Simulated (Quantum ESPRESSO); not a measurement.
## LiTaO3 (R3c): modes at Γ and the response to a field

It takes space group R3c (No. 161, trigonal). Conventional cell: a = 5.059 Å, b = 5.059 Å, c = 13.612 Å, α = 90.00°, β = 90.00°, γ = 120.00°. Nearest to Li lie 6 O at 1.99 to 2.24 Å. Ta has 6 O at 1.90 to 2.03 Å nearest. Nearest to O lie 2 Ta at 1.90 to 2.03 Å and 2 Li at 1.99 to 2.24 Å. Farther neighbours and most contacts between anions are not listed.

```xyz
10
Lattice="2.5297 1.4605 4.5373 -2.5297 1.4605 4.5373 0.0000 -2.9211 4.5373" Properties=species:S:1:pos:R:3 pbc="T T T"
Li    0.0000    0.0000    3.8613
Li    0.0000    0.0000   10.6673
Ta    0.0000    0.0000   -0.0077
Ta    0.0000    0.0000    6.7983
O    -0.6462   -1.4093    5.4811
O     1.5436    0.1450    5.4811
O    -0.8974    1.2643    5.4811
O    -1.6323   -0.1962    7.7498
O     0.6462    1.5117    7.7498
O     0.9861   -1.3155    7.7498
```

| Quantity | Value |
| --- | --- |
| method | DFT LDA, scalar-relativistic, plane waves, PseudoDojo norm-conserving pseudopotentials |
| program | Quantum ESPRESSO 7.5 |
| settings of one run | cutoff 84 Ry, 3×3×3 k-mesh, fixed occupations, response threshold 1.00e-18, field response on, q point (0, 0, 0) |
| notes | The field response is not converged in its k mesh. ε∞, the Born charges and what follows from them are probably not converged in the k mesh. These are harmonic frequencies at zero temperature: anharmonic shifts and linewidths and thermal expansion are left out. Spin-orbit coupling is left out, which can matter for the heavy elements here. |
| space group after relaxation | R3c |
| volume per atom | 10.1 Å³ |
| gap on the k-mesh | 3.92 eV |
| highest optical zone-centre mode (no LO-TO term) | 926.5 cm⁻¹ |
| lowest optical zone-centre mode | 143.8 cm⁻¹ |
| highest mode moved by the LO-TO term (probably not converged in the k mesh) | 854.7 cm⁻¹ |
| mean high-frequency dielectric constant (probably not converged in the k mesh) | 5.14 |
| largest Born charge in size (third of the trace) (probably not converged in the k mesh) | 7.32 e |
| mean static dielectric constant (probably not converged in the k mesh) | 38.1 |
| imaginary optical modes at the zone centre (no q mesh in this session) | none |

At the LDA level the optical modes of LiTaO3 (R3c) at the zone centre (no LO-TO term) run from 144 to 927 cm⁻¹. Along the directions run, the highest mode that the macroscopic field moves lies at 855 cm⁻¹.

Measured cost of this study's runs, whether or not they are used above (LDA, LiTaO3, 10 atoms), on shared hosts:

| program | run | k-mesh | cutoff | hardware | runs | wall time |
| --- | --- | --- | --- | --- | --- | --- |
| Quantum ESPRESSO's pw.x | SCF | 6×6×6 | 84 Ry | 4 MPI ranks of Arm Neoverse V1 | 1 | 66 s |
| Quantum ESPRESSO's pw.x | cell relaxation | 3×3×3 | 101 Ry | 4 MPI ranks of Arm Neoverse V1 | 1 | 9.7 min |
| Quantum ESPRESSO's pw.x | SCF | 3×3×3 | 84 Ry | 4 MPI ranks of Arm Neoverse V1 | 1 | 35 s |
| Quantum ESPRESSO's ph.x | phonons by linear response | 3×3×3 | 84 Ry | 4 MPI ranks of Arm Neoverse V1 | 1 | 44 min |
| Quantum ESPRESSO's dynmat.x | zone-centre modes, IR and Raman | 3×3×3 | 84 Ry | 1 thread of Arm Neoverse V1 | 5 | 0.46 to 0.48 s each |
| Quantum ESPRESSO's dynmat.x | zone-centre modes, IR and Raman (altered settings) | 3×3×3 | 84 Ry | 1 thread of Arm Neoverse V1 | 1 | 0.47 s |

Each time is that of one step. Some steps read the files of earlier runs, which need not all be listed here.

[Host names and launcher messages were left out of these logs when they were recorded.]

[Logs are printed without paths, hosts, clocks, repeated set-up lines and the standing remarks that a program may print on its own settings, such as how far it seeks lower states.]

[Hosts, paths, dates, database ids (printed as entryN), source tags and the programs' standing remarks are cut or masked in the printed files.]
